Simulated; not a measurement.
# Charge state −1 of Ni_Mg in MgF2 (P4_2/mnm), part 2 of 2

Aim: the structure, spin and electronic states of Ni_Mg in MgF2 (P4_2/mnm) with charge −1. The model is a cell of 72 host atoms with 1 Mg taken out and 1 Ni put in.

Plane-wave PAW DFT, PBEsol; relaxation and single points of a defect supercell at fixed charge in a uniform background.

So far: The starting structure; Relaxing the atoms, PBEsol.

## (3) Levels and charges at this geometry

Level of this step: plane-wave PAW DFT, PBEsol; single point of a charged defect supercell on the structure relaxed with PBEsol; PAW set soft_1.

Defect states can disperse in a cell of this size, so the energy is taken again at a 2×2×2 shifted mesh, on the relaxed structure. This run also reports how far each state near the gap is spread, and the spin density at the nuclei.

The sampling is now a 2×2×2 shifted mesh.

Contents of qm1_M1.point/input.yaml:

```yaml
crystal:
  checkpoint: "../qm1_M1.relax_smeared.run"
  host: checkpoint
total_charge: -1
basis:
  ecutwfc: 420
  xc_grid: 2
hamiltonian:
  xc: pbesol
  pseudopotentials: { kind: paw, paw: { folder: soft_1 }, xc_functional: pbe }
kpoints:
  mp_grid: { grid: [2, 2, 2], shift: [0.5, 0.5, 0.5] }
magnetization:
  spin_polarized: true
  initial_magnetization: 1
  spin_locking: { lock_magnetization: hard }
scf:
  occupations: { method: fermi_dirac, width: 0.01 }
  max_iter: 80
output:
  forces: true
  eigenvalues: true
  charged_corrections:
    epsilon: [2.03, 2.03, 2.06]
    static_epsilon: [5.73, 5.73, 4.84]
    defect_position: [0.5, 0.5, 0.666667]
  eigenstates: { localisation: true }
  populations: true
  efg: {}
checkpoint:
  read: "../qm1_M1.relax_smeared.run"
  write: "../qm1_M1.point.run"
  compress: false
  write_wavefunctions: false
  write_every: 100000
```

On the command line:

```bash
> dft run input.yaml --threads 4 --pin off --max-ram 15073MiB --backend cpu --events-out ev --progress --plain --runs-dir out
```

Numbers of over 12 decimals in the logs are rounded to 6 here.

Log:

```text
[...]
crystal.checkpoint: the structure is that of <dir>, a `relax` run, at its step 7: its result, under pbesol at a charge of -1 e; 72 atoms read, 1 with a starting moment; crystal.structure_sha256 for this input is
[...]
Crystal: 72 atoms, lattice volume = 791.292 Å³
Basis set: ecut = 420 eV, 15483 PW (Γ), exchange–correlation on 128×128×128 points (8 copies of the dense FFT grid, shifted against one another)
Bands: 365, of which v1, the nominal top of the filled ones, is band 293 counted from 1 (292 counted from 0)
Symmetry: 1 space group operations
[...]
k-points: 4 of 8 (time reversal used)
[...]
Starting moments: Σ|m| = 1 μB on 1 of 72 sites; this step starts from the density that it was given
[...]
SCF iter   6: F=-88310.002823 eV  HF=-88310.002823 eV  |F-HF|=8.00e-9  |Δ(HF+E_count)|=   4.22e-8  Δρ=9.69e-7 (↑8.26e-7 ↓9.69e-7)  dr2=1.41e-8  dr2_m=1.81e-10  M=1.000 μB ∫|m|=1.202 μB  ethr=1.71e-11  ⟨swp⟩=3.6  Hψ=11513  notcnv=0
SCF 1 converged in 6 iterations: F = -88310.002823 eV  dr2 = 1.41e-8
[...]
SCF converged after 6 iterations
Stability checked in part: among states of this total moment the steps that led to this state did not find it unstable. No probe was made; neither looks for a lower state of another moment (fixed_total_moment; see scf.lower_state_search)
Magnetization: 1.0000 μB (293.0000 up, 292.0000 down)
Absolute magnetization: 1.1956 μB (∫|ρ↑−ρ↓|, with the PAW one-centre terms)
[...]
Per-site moments (μB) at R_I (Å): [(-6.809442116010794e-5, 0.815542), (-3.92245440821585e-5, 0.816764), (-0.000130744, 0.815542), [... 69 left out ...]
Free energy (F): -88310.002823 eV
[...]
Internal energy: -88310.002823 eV  (E = F + TS)
E sigma→0 (E₀):  -88310.002823 eV
Fermi energy:    9.220879 (↑ 8.973155, ↓ 9.220879) eV
[...]
--- Forces (eV/Å), atoms counted from 1 ---
  atom   1  Mg    -0.01118046    -0.01536629     0.00012117
  atom   2  Mg     0.00545595     0.00208859    -0.00843766
  [... 12 atoms left out ...]
  atom  15  F      0.00447228     0.00482023     0.00550407
  [... 12 atoms left out ...]
  atom  28  F     -0.00301508     0.00009118    -0.00825713
  [... 5 atoms left out ...]
  atom  34  F     -0.00117637     0.00044351    -0.00289188
  atom  35  F     -0.00012983    -0.00037341     0.00083466
  [... 12 atoms left out ...]
  atom  48  F      0.00231236     0.00413576     0.00563824
  [... 5 atoms left out ...]
  atom  54  F      0.00442272    -0.00174920     0.00903771
  [... 1 atom left out ...]
  atom  56  Mg    -0.00543987     0.00202124    -0.01478072
  [... 5 atoms left out ...]
  atom  62  Mg    -0.00220688    -0.00419065     0.01167298
  [... 5 atoms left out ...]
  atom  68  Ni    -0.00460147    -0.00122596    -0.00409016
  [... 2 atoms left out ...]
  atom  71  F     -0.00632133    -0.00554050    -0.00022972
  [... 1 atom left out ...]
  max |Σ_I F_I| component: 1.52e-6 eV/Å
--- PAW observables at the nuclei: V_zz in 10²¹ V/m², potentials from the cell's mean, atoms counted from 1 ---
  [... 28 lines on atoms farther from the defect left out ...]
  atom  15  F  V_zz =    -5.962039   η = 0.6725   by run symmetry: allowed
            electrostatic potential = -735.839394 V   contact ρ = 3114.937835 e/Å³   contact ρ_s (e/Å³): all electrons +0.323567, valence +0.366883
  [... 24 lines on atoms farther from the defect left out ...]
  atom  28  F  V_zz =    +4.847711   η = 0.4811   by run symmetry: allowed
[...]
atom  34  F  V_zz =    -5.798731   η = 0.5254   by run symmetry: allowed
[...]
atom  35  F  V_zz =    -5.176724   η = 0.3459   by run symmetry: allowed
[...]
atom  48  F  V_zz =    -5.797850   η = 0.5241   by run symmetry: allowed
[...]
atom  54  F  V_zz =    +4.840414   η = 0.4844   by run symmetry: allowed
[...]
atom  56  Mg V_zz =    -0.956554   η = 0.4100   by run symmetry: allowed
[...]
atom  62  Mg V_zz =    -0.954038   η = 0.4062   by run symmetry: allowed
[...]
atom  68  Ni V_zz =   -20.554798   η = 0.0358   by run symmetry: allowed
[...]
atom  71  F  V_zz =    -5.961942   η = 0.6722   by run symmetry: allowed
[...]
F Makov-Payne    = n/a  (the rows are of the electrons' constant alone; dft place-levels tells what screens the charge)
[...]
--- Band table (eV; the first three rows and the last of 8) ---
[...]
[... further k-points left out ...]
--- Löwdin populations: 72 sites ---
  site symbol       q [e]    m [muB]
     0     Mg      8.3470    -0.0005
     1     Mg      8.3466    -0.0003
  [... 12 atoms left out ...]
    14      F      7.7300     0.0217
  [... 12 atoms left out ...]
    27      F      7.7783    -0.0023
  [... 5 atoms left out ...]
    33      F      7.7357     0.0229
    34      F      7.7774    -0.0003
  [... 12 atoms left out ...]
    47      F      7.7357     0.0229
  [... 5 atoms left out ...]
    53      F      7.7782    -0.0023
  [... 1 atom left out ...]
    55     Mg      8.3491    -0.0022
  [... 5 atoms left out ...]
    61     Mg      8.3491    -0.0023
  [... 5 atoms left out ...]
    67     Ni     17.3027     0.9506
  [... 2 atoms left out ...]
    70      F      7.7299     0.0218
  [... 1 atom left out ...]
  spilling = 0.004355 (of n_electrons = 585.000000)
```

Wall time 3.2 min (4 threads of Arm Neoverse V2, shared host); peak memory 5.5 GiB.

In the SCF lines HF is the Harris–Foulkes energy and dr2 the Hartree energy of the density residual, in eV; the loop may stop once dr2 is under the threshold and the program's other checks hold. Hψ counts applications of the Hamiltonian.

Under PBEsol at a 2×2×2 shifted mesh the largest force component on this structure is 0.02 eV/Å.

States next to the filling edge at the first k-point, on the run's own zero (eigenstates.tsv). The participation number counts the atoms that a state is spread over, of 72; bands count from 0.

```tsv
spin	band	energy (eV)	occupation	participation	largest share on	share
down	286	2.437	1.00	3.6	F54	0.43
down	287	2.462	1.00	4.2	F28	0.40
down	288	7.838	1.00	1.2	Ni68	0.92
down	289	8.329	1.00	1.2	Ni68	0.93
down	290	8.382	1.00	1.2	Ni68	0.93
down	291	8.993	1.00	1.4	Ni68	0.86
down	292	9.446	0.00	1.4	Ni68	0.85
down	293	9.726	0.00	50.1	Ni68	0.09
down	294	10.861	0.00	44.3	Ni68	0.08
down	295	10.939	0.00	58.2	F35	0.03
down	296	11.040	0.00	62.5	F65	0.02
up	287	2.464	1.00	4.1	F28	0.41
up	288	7.179	1.00	1.4	Ni68	0.85
up	289	7.318	1.00	1.2	Ni68	0.92
up	290	7.694	1.00	1.1	Ni68	0.93
up	291	7.757	1.00	1.1	Ni68	0.93
up	292	8.260	1.00	1.2	Ni68	0.90
up	293	9.691	0.00	68.0	Ni68	0.04
up	294	10.835	0.00	42.6	Ni68	0.08
up	295	10.940	0.00	57.0	F35	0.03
up	296	11.040	0.00	61.8	F65	0.03
up	297	11.836	0.00	43.1	Ni68	0.08
```

Under PBEsol at the first k-point of a 2×2×2 shifted mesh, the highest filled state is spin down, spread over 1 of 72 atoms, and the lowest empty one, 0.45 eV above it, is spin down, spread over 1 of 72 atoms.

Valence electrons by atom (Löwdin), nearest atoms first, with the excess over far atoms of the same element, which can also hold differences between inequivalent host sites (the log counts sites from 0):

```tsv
atom	distance from the centre (Å)	electrons	excess
Ni68	0.01	17.303	-
F15	2.03	7.730	-0.048
F71	2.03	7.730	-0.048
F34	2.07	7.736	-0.042
F48	2.08	7.736	-0.042
F28	2.38	7.778	0.000
F54	2.39	7.778	0.000
Mg56	3.06	8.349	0.002
```

The largest moments in the atoms' spheres: Ni68 0.95, F34 0.02, F48 0.02, F15 0.02, F71 0.02, F54 0.00 μB.

Isotropic hyperfine couplings from the contact spin densities (Fermi contact term with core polarisation, no dipolar part), the largest:

```tsv
atom	isotope	distance from the centre (Å)	contact spin density (e/Å³)	A (MHz)
F34	19F	2.07	0.337	209.9
F48	19F	2.08	0.336	209.8
F15	19F	2.03	0.324	201.7
F71	19F	2.03	0.323	201.5
Ni68	61Ni	0.01	-2.83	167.8
F54	19F	2.39	-0.206	-128.4
F28	19F	2.38	-0.205	-128.1
F51	19F	3.57	-0.0280	-17.5
F53	19F	3.57	-0.0278	-17.3
F35	19F	3.56	-0.0277	-17.3
```

## (4) Summary of results

| Quantity | Value |
| --- | --- |
| charge | −1 |
| total moment | 1.00 μB, locked in the input |
| energy gained in the first finished relaxation of this state as set up | 1.58 eV, from the randomly displaced start |
| largest displacement from the ideal sites | 0.39 Å |
| neighbours of Ni68 | F 2.03, F 2.03, F 2.08, F 2.08, F 2.39, F 2.39 Å |
| correction by place-levels, image charge and alignment (PBEsol) | 0.33 eV |
| move of Ni68 off its site | 0.00 Å |
| highest filled state at the first k-point | spin down, spread over 1 of 72 atoms |
| lowest empty state at the first k-point | 0.45 eV above it, spin down, spread over 1 of 72 atoms |
| largest moment in an atom's sphere | 0.95 μB on Ni68 |
| largest contact hyperfine coupling | 210 MHz (19F, F34) |

**Reading.** At charge −1 the cell relaxes by 1.58 eV from its start (a figure that depends in part on that start) in its first finished relaxation; after the last one (PBEsol) atoms stand up to 0.39 Å from the ideal sites; at the first k-point the highest filled state is spread over 1 of 72 atoms and the lowest empty one lies 0.45 eV above it. place-levels (PBEsol) holds charge −1 at 1 μB, and puts (0/−1) at 6.05 eV above the valence top, with a gap of 6.89 eV. The energy fell by 1.577 eV from the randomly displaced start; against the sites as typed, F54 ends farthest off, by 0.39 Å, once the mean shift is taken out. Against a neutral run at the same places, place-levels reads the difference in charge as narrow (1.09 Å where it is widest against the cell, wide from 1.59 Å); the carrier so read can be that of either run. Fixed occupations did not converge here, and a width of 0.01 eV did. What this leaves open: PBEsol makes the gap too small and tends to spread out bound carriers.

[Logs are printed without paths, hosts, clocks, repeated set-up lines and the standing remarks that a program may print on its own settings, such as how far it seeks lower states.]

[Hosts, paths, dates, database ids (printed as entryN), source tags and the programs' standing remarks are cut or masked in the printed files.]

[A defect's name tells the site on which it was built; relaxed atoms can leave that site.]

[For some hosts the program warned that the k-mesh of the response run may be too coarse for force constants and the static dielectric constant; such warnings are not shown here.]
